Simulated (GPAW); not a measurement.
**How HfB2 absorbs and reflects light**

Aim: the dielectric function of HfB2, and the optical constants that follow from it.

Method: DFT, PBE, plane-wave PAW (GPAW data sets), scalar-relativistic, RPA, optical limit, in GPAW 26.7.0.

Most raw output is cut from this account.

## (1) Starting point

Symmetry: P6/mmm, No. 191, hexagonal system. The conventional cell has a = 3.140 Å, b = 3.140 Å, c = 3.480 Å, α = 90.00°, β = 90.00°, γ = 120.00°. Nearest to Hf lie 12 B at 2.51 Å. Nearest to B lie 3 B at 1.81 Å and 6 Hf at 2.51 Å. Farther neighbours are not listed.

## (2) Ground state

First the ground state: is it a metal or has it a gap?

This step: DFT, PBE, plane-wave PAW (GPAW data sets), scalar-relativistic, ground state (GPAW 26.7.0).

Contents of gs.py:

```python
from ase import Atoms
from ase.dft.bandgap import bandgap
from gpaw import GPAW, PW, FermiDirac

atoms = Atoms(['Hf', 'B', 'B'],
              cell=[[3.140000000000, 0.000000000000, 0.000000000000],
                    [-1.570000000000, 2.719319767900, 0.000000000000],
                    [0.000000000000, 0.000000000000, 3.480000000000]],
              scaled_positions=[[0.000000000000, 0.000000000000, 0.000000000000],
                                [0.666666666700, 0.333333333300, 0.500000000000],
                                [0.333333333300, 0.666666666700, 0.500000000000]],
              pbc=[True, True, True])
atoms.calc = GPAW(mode=PW(500), xc='PBE', kpts={'size': (9, 9, 7), 'gamma': True},
                  occupations=FermiDirac(0.05), maxiter=150, txt='gs.txt')
print('energy (eV)', atoms.get_potential_energy())
print('Fermi level (eV)', atoms.calc.get_fermi_level())
print('valence electrons', atoms.calc.get_number_of_electrons())
print('gap (eV)', bandgap(atoms.calc, output=None)[0])
print('direct gap (eV)', bandgap(atoms.calc, direct=True, output=None)[0])
atoms.calc.write('gs.gpw')
```

Started as:

```console
> OMP_NUM_THREADS=1 python gs.py
```

The job ended after 11 s (1 thread of Arm Neoverse V2, shared host; peak memory 0.14 GiB).

Numbers from this step:

```
energy       : -23.92 eV
Fermi energy : 12.75 eV
electrons    : 18
```

There are states at the Fermi level within the smearing, so the occupations stay smeared and the carriers get a Drude term.

## (3) Bands for the response

At the fixed density, many empty bands are solved on the mesh of the response, since the spectrum sums over them.

This step: DFT, PBE, plane-wave PAW (GPAW data sets), scalar-relativistic, bands at fixed density (GPAW 26.7.0).

Contents of nscf.py:

```python
from ase.dft.bandgap import bandgap
from gpaw import GPAW, FermiDirac

calc = GPAW('gs.gpw').fixed_density(kpts={'size': (18, 18, 13), 'gamma': True}, nbands=32, convergence={'bands': 26},
                                    occupations=FermiDirac(0.05), txt='nscf.txt')
print('gap (eV)', bandgap(calc, output=None)[0])
print('direct gap (eV)', bandgap(calc, direct=True, output=None)[0])
print('top band over the Fermi level (eV)', min(calc.get_eigenvalues(kpt=k)[25] for k in range(len(calc.get_ibz_k_points()))) - calc.get_fermi_level())
calc.write('full.gpw', mode='all')
```

Started as:

```console
> OMP_NUM_THREADS=1 python nscf.py
```

Elapsed: 90 s, on 1 thread; peak memory 0.29 GiB.

## (4) Dielectric function, RPA

Transitions between filled and empty bands, summed over the zone, give the optical response, so mesh, band count and broadening shape it.

The induced potential is part of this response.

This step: DFT, PBE, plane-wave PAW (GPAW data sets), scalar-relativistic, RPA, optical limit (GPAW 26.7.0).

Contents of df.py:

```python
from gpaw.response.df import DielectricFunction

df = DielectricFunction('full.gpw', frequencies={'type': 'nonlinear', 'domega0': 0.03, 'omega2': 8},
                        ecut=50,
                        eta=0.15,
                        nbands=26,
                        rate=0.05,
                        txt='df.txt')
for direction in ['x', 'z']:
    df.get_dielectric_function(xc='RPA', direction=direction, filename=f'df_{direction}.csv')
```

Started as:

```console
> OMP_NUM_THREADS=1 python df.py
```

The job ended after 20 s (1 thread; peak memory 0.25 GiB).

Some rows of df_x.csv (energy; Re and Im without local fields; Re and Im with them):

```text
0.000000, 9753.906821, -0.000000, 9753.849448, -0.000000
0.429336, -97.838770, 42.718649, -97.899943, 42.722180
0.878195, -0.539450, 20.354752, -0.600644, 20.354763
1.347938, 4.336803, 27.069358, 4.271538, 27.085926
1.840057, 1.072263, 20.435858, 0.984047, 20.444705
2.356191, 3.067466, 18.203760, 2.982579, 18.149244
2.898142, 0.664419, 10.465440, 0.608981, 10.441150
3.467895, 2.002783, 11.015854, 1.925450, 11.003926
4.067647, 1.123508, 9.784734, 1.057274, 9.750573
4.699832, 2.086578, 8.057361, 2.028565, 7.989038
5.367152, 2.215635, 7.996898, 2.193746, 7.938772
6.072622, 0.835331, 7.310687, 0.811472, 7.247003
6.819608, 1.057974, 6.754451, 1.087071, 6.690184
7.611886, 1.154033, 6.494610, 1.169286, 6.484563
8.453705, 1.174206, 7.516471, 1.200658, 7.490097
9.349861, -0.768942, 7.177541, -0.754110, 7.190163
10.305790, -2.576575, 6.043776, -2.592831, 6.078589
11.327680, -3.400525, 4.756946, -3.448403, 4.775913
12.422601, -2.689756, 2.688176, -2.722560, 2.691007
13.598673, -1.940955, 2.043241, -1.947517, 2.058287
```

The Im ε has structure finer than the step of the table below, so its rows give means over 0.5 eV, whole bins alone (the curve runs from 0.305 to 14.0 eV). Peaks (eV: height): E ∥ x 1.35: 27.1; E ∥ z 0.91: 32.3, 2.47: 20.6.

Sum at mesh points, not converged in k. The Im ε by photon energy; means over each step:

```csv
photon energy (eV),E ∥ x,E ∥ z
1.0,21.0,27.8
1.5,23.2,20.6
2.0,17.8,16.8
2.5,16.5,18.7
3.0,11.0,11.3
3.5,11.2,12.2
4.0,9.69,12.1
4.5,7.87,10.2
5.0,8.03,7.48
5.5,7.87,6.88
6.0,7.42,6.63
6.5,7.06,6.25
7.0,6.52,6.31
7.5,6.83,6.80
8.0,7.10,7.49
8.5,7.63,7.39
9.0,7.95,7.21
9.5,7.26,6.10
10.0,7.07,6.33
10.5,5.86,5.72
11.0,5.55,5.73
11.5,4.31,4.40
12.0,3.13,2.87
12.5,2.66,2.32
13.0,2.22,1.94
13.5,2.03,1.61
```

Values under 1 per cm are given as 1; sum at mesh points, not converged in k. Table of absorption coefficient by photon energy:

```
photon energy (eV)  E ∥ x (1/cm)  E ∥ z (1/cm)
             0.492         4.3e5         1.3e5
             1.010         3.3e5         3.3e5
             1.486         4.7e5         4.2e5
             1.985         5.7e5         4.5e5
             2.508         7.6e5         7.5e5
             3.018         6.3e5         6.3e5
             3.510         7.7e5         7.5e5
             3.980         8.3e5         9.3e5
             4.516         8.0e5         1.1e6
             4.981         9.4e5         9.6e5
             5.515         1.0e6         9.8e5
             6.021         1.1e6         1.0e6
             6.494         1.1e6         1.1e6
             6.985         1.1e6         1.1e6
             7.496         1.3e6         1.2e6
             8.026         1.4e6         1.5e6
             8.516         1.6e6         1.6e6
             9.023         1.9e6         1.9e6
             9.483         1.9e6         1.8e6
            10.026         2.2e6         2.0e6
            10.519         2.2e6         2.2e6
            11.029         2.4e6         2.4e6
            11.479         2.5e6         2.5e6
            12.023         2.3e6         2.4e6
            12.504         2.3e6         2.2e6
            13.000         2.2e6         2.2e6
            13.512         2.1e6         2.0e6
```

The reflectivity at normal incidence has structure finer than the step of the table below, so its rows give means over 0.25 eV, whole bins alone (the curve runs from 0.305 to 14.0 eV). Peaks (eV: height): E ∥ x 1.382: 56.5, 2.547: 52.2, 11.787: 55.5; E ∥ z 0.911: 56.8, 2.585: 52.0, 3.893: 44.0, 9.088: 41.3, 10.448: 44.8, 11.866: 57.8.

Sum at mesh points, not converged in k. The reflectivity at normal incidence by photon energy; means over each step:

| photon energy (eV) | E ∥ x (%) | E ∥ z (%) |
| --- | --- | --- |
| 0.50 | 90.2 | 55.0 |
| 0.75 | 68.2 | 53.0 |
| 1.00 | 53.6 | 55.1 |
| 1.25 | 53.2 | 53.0 |
| 1.50 | 53.4 | 49.3 |
| 1.75 | 53.1 | 46.6 |
| 2.00 | 49.7 | 45.1 |
| 2.25 | 47.7 | 47.2 |
| 2.50 | 51.4 | 51.0 |
| 2.75 | 47.6 | 48.7 |
| 3.00 | 40.3 | 40.3 |
| 3.25 | 41.4 | 39.0 |
| 3.50 | 41.1 | 41.0 |
| 3.75 | 41.5 | 42.6 |
| 4.00 | 39.7 | 43.4 |
| 4.25 | 38.3 | 42.5 |
| 4.50 | 34.1 | 42.8 |
| 4.75 | 34.3 | 42.2 |
| 5.00 | 35.4 | 36.9 |
| 5.25 | 33.4 | 34.3 |
| 5.50 | 34.6 | 33.6 |
| 5.75 | 34.5 | 32.1 |
| 6.00 | 34.9 | 32.4 |
| 6.25 | 32.2 | 31.1 |
| 6.50 | 33.0 | 31.0 |
| 6.75 | 33.0 | 29.1 |
| 7.00 | 30.9 | 30.0 |
| 7.25 | 31.2 | 30.1 |
| 7.50 | 32.8 | 31.0 |
| 7.75 | 31.1 | 32.7 |
| 8.00 | 33.4 | 34.5 |
| 8.25 | 33.3 | 35.8 |
| 8.50 | 34.6 | 36.2 |
| 8.75 | 37.3 | 37.4 |
| 9.00 | 40.4 | 40.5 |
| 9.25 | 39.5 | 39.5 |
| 9.50 | 39.4 | 38.2 |
| 9.75 | 41.5 | 37.4 |
| 10.00 | 44.6 | 38.9 |
| 10.25 | 45.6 | 42.0 |
| 10.50 | 44.7 | 43.7 |
| 10.75 | 44.8 | 41.2 |
| 11.00 | 48.2 | 45.7 |
| 11.25 | 50.7 | 49.9 |
| 11.50 | 53.0 | 54.0 |
| 11.75 | 55.1 | 57.0 |
| 12.00 | 54.0 | 57.4 |
| 12.25 | 53.2 | 56.4 |
| 12.50 | 52.5 | 54.1 |
| 12.75 | 52.9 | 54.0 |
| 13.00 | 52.8 | 55.4 |
| 13.25 | 51.7 | 55.6 |
| 13.50 | 49.1 | 52.2 |
| 13.75 | 49.3 | 49.8 |

The loss function −Im 1/ε at q → 0 has structure finer than the step of the table below, so its rows give means over 0.25 eV, whole bins alone (the curve runs from 0.305 to 14.0 eV). Peaks (eV: height): E ∥ x 6.985: 0.152, 13.599: 0.256; E ∥ z 0.492: 0.0715, 10.663: 0.173, 13.686: 0.287.

Sum at mesh points, not converged in k. Table of loss function −Im 1/ε at q → 0 by energy loss; means over each step:

```
energy loss (eV)    E ∥ x   E ∥ z
            0.50  0.00642  0.0451
            0.75   0.0362  0.0227
            1.00   0.0459  0.0302
            1.25   0.0386  0.0344
            1.50   0.0443  0.0474
            1.75   0.0462  0.0478
            2.00   0.0584  0.0486
            2.25   0.0569  0.0453
            2.50   0.0574  0.0483
            2.75   0.0809  0.0684
            3.00   0.0920  0.0904
            3.25   0.0842  0.0764
            3.50   0.0878  0.0752
            3.75   0.0931  0.0740
            4.00    0.102  0.0819
            4.25    0.118  0.0916
            4.50    0.122  0.0955
            4.75    0.116   0.112
            5.00    0.117   0.138
            5.25    0.123   0.140
            5.50    0.119   0.142
            5.75    0.124   0.145
            6.00    0.130   0.145
            6.25    0.142   0.150
            6.50    0.132   0.152
            6.75    0.143   0.155
            7.00    0.149   0.145
            7.25    0.138   0.143
            7.50    0.140   0.137
            7.75    0.141   0.130
            8.00    0.133   0.131
            8.25    0.135   0.131
            8.50    0.129   0.138
            8.75    0.121   0.132
            9.00    0.123   0.133
            9.25    0.136   0.152
            9.50    0.137   0.160
            9.75    0.129   0.162
           10.00    0.128   0.153
           10.25    0.136   0.145
           10.50    0.147   0.155
           10.75    0.146   0.162
           11.00    0.138   0.144
           11.25    0.138   0.136
           11.50    0.138   0.133
           11.75    0.143   0.135
           12.00    0.162   0.150
           12.25    0.175   0.169
           12.50    0.188   0.193
           12.75    0.194   0.200
           13.00    0.209   0.204
           13.25    0.229   0.224
           13.50    0.253   0.264
           13.75    0.251   0.284
```

The Im ε, E ∥ x has structure finer than the step of the table below, so its rows give means over 0.5 eV, whole bins alone (the curve runs from 0.305 to 14.0 eV). Peaks (eV: height): without local fields 1.35: 27.1; with local fields 1.35: 27.1.

Sum at mesh points, not converged in k. Table of Im ε, E ∥ x by photon energy; means over each step:

```csv
photon energy (eV),without local fields,with local fields
1.0,21.0,21.0
1.5,23.2,23.2
2.0,17.8,17.8
2.5,16.5,16.5
3.0,11.0,11.0
3.5,11.2,11.2
4.0,9.73,9.69
4.5,7.92,7.87
5.0,8.09,8.03
5.5,7.93,7.87
6.0,7.48,7.42
6.5,7.13,7.06
7.0,6.57,6.52
7.5,6.85,6.83
8.0,7.11,7.10
8.5,7.65,7.63
9.0,7.92,7.95
9.5,7.23,7.26
10.0,7.04,7.07
10.5,5.83,5.86
11.0,5.52,5.55
11.5,4.29,4.31
12.0,3.12,3.13
12.5,2.66,2.66
13.0,2.22,2.22
13.5,2.01,2.03
```

Optical constants at common wavelengths, from n + ik = √ε:

```csv
wavelength (nm),n x,k x,R (%) x,1/α x,n z,k z,R (%) z,1/α z
1064,3.81,2.795,50.8,30 nm,4.36,2.769,52.1,31 nm
800,3.52,2.946,51.6,22 nm,3.49,2.454,46.7,26 nm
532,3.29,2.722,49.0,16 nm,3.79,2.524,48.3,17 nm
450,2.32,2.601,47.8,14 nm,2.69,2.718,48.8,13 nm
308,2.33,2.065,39.3,12 nm,2.59,2.290,42.9,11 nm
248,2.24,1.857,35.8,11 nm,1.89,1.883,36.5,10 nm
193,2.13,1.657,32.1,9.3 nm,1.99,1.624,31.3,9.5 nm
```

In reflection the computed colour is light grey: x = 0.309, y = 0.330, luminous reflectivity 48 %.

## (5) Outcome

At this level (PBE, RPA) HfB2 is a metal. The mesh is too coarse to trust the carriers' weight, the reflectivity or the colour to better than tens of per cent. In reflection the computed colour is light grey: x = 0.309, y = 0.330, luminous reflectivity 48 %. The carriers' damping of 0.05 eV is typed, not computed; it shapes the response at the lowest energies. Spin-orbit coupling is left out although heavy atoms are present. In this version of GPAW the matrix elements of the optical limit are incomplete, which can lower ε − 1 by up to a tenth where first-row anions or d states rule, and shift it by more in d metals. GPAW's carrier term has the form −ωp²/(ω + i·rate)², which damps like twice the rate and fails at low energy, so the curves leave the lowest energies out. The sum runs over mesh points 0.14 Å⁻¹ apart with no interpolation, so peaks are partly noise of the mesh, and the Drude plasma energy, a sum over the Fermi surface, isn't converged.

[Machine, clock and banner lines and Python warnings are left out of the logs.]

[Logs are printed without paths, hosts, clocks, repeated set-up lines and the standing remarks that a program may print on its own settings, such as how far it seeks lower states.]

[Hosts, paths, dates, database ids (printed as entryN), source tags and the programs' standing remarks are cut or masked in the printed files.]
